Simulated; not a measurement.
## Magnetic state of EuZn2P2 from several starts: cost of one run

PBEsol with U = 6 eV on Eu f; plane-wave spin-polarised DFT, collinear, default PAW files, self-consistent single point. The cell holds 5 atoms.

File input.yaml:

```yaml
crystal:
  lattice:
    - [4.0641881185, 0.0, 0.0]
    - [-2.0320940593, 3.5196901564, 0.0]
    - [0.0, 0.0, 6.91072704]
  atoms:
    - { symbol: Eu, position: [0.0, 0.0, 0.0], spin: 7.0 }
    - { symbol: Zn, position: [0.66666667, 0.33333333, 0.36594143] }
    - { symbol: Zn, position: [0.33333333, 0.66666667, 0.63405857] }
    - { symbol: P, position: [0.66666667, 0.33333333, 0.72976618] }
    - { symbol: P, position: [0.33333333, 0.66666667, 0.27023382] }
magnetization:
  spin_polarized: true
kpoints:
  mp_grid: { grid: [12, 12, 8] }
hamiltonian:
  xc: pbesol
  hubbard: { sites: [{ species: Eu, l: f, u_eff: 6.0 }] }
scf:
  occupations: { method: fermi_dirac, width: 0.1 }
checkpoint:
  write: ground.run
  compress: false
  write_wavefunctions: false
  write_every: 100000
```

Run with:

```bash
$ dft run input.yaml --threads 4 --pin off --max-ram 8192MiB --backend cpu --events-out ev --progress --plain --runs-dir out
```

The cutoff in use is 420 eV. For reference, a run of the same kind (10 atoms, 176 k-points, 73 bands, 3,889 plane waves and two spins; 16 SCF cycles) took 4.7 min and 3.7 GiB on the same hardware.

**Question.** How long does this run take on 4 threads of Arm Neoverse V2, shared host, and how much memory does it need?

A cutoff of 420 eV is a sphere of radius 10.5 Å⁻¹, so a cell of 99 Å³ holds about V·G³/6π² = 1,932 plane waves. Symmetry cuts the 12×12×8 mesh from 1152 to 131 points. The run has 131 k-points, 39 bands, 1,955 plane waves and two spins. Taking the work of a cycle as k-points × spins × bands × plane waves, that is 0.2 times the reference, or 56 s at the reference's 16 cycles. The run needed 14 SCF cycles, which makes it about 49 s. One copy of the wavefunctions takes 0.3 GiB at 16 bytes a coefficient, against 1.5 GiB in the reference; grids, projectors and work arrays come on top. Measured: about 33 s, with a peak of 1.1 GiB. The run was quicker than this simple count says.

[Logs and program files are shortened in this print: banners, set-up blocks, solver, clock and traceback lines can be left out without a mark of their own.]

[Logs are printed without paths, hosts, clocks, repeated set-up lines and the standing remarks that a program may print on its own settings, such as how far it seeks lower states.]

[Hosts, paths, dates, database ids (printed as entryN), source tags and the programs' standing remarks are cut or masked in the printed files.]

[Where a cell is said to come from a database of computed structures, the database is the Materials Project.]
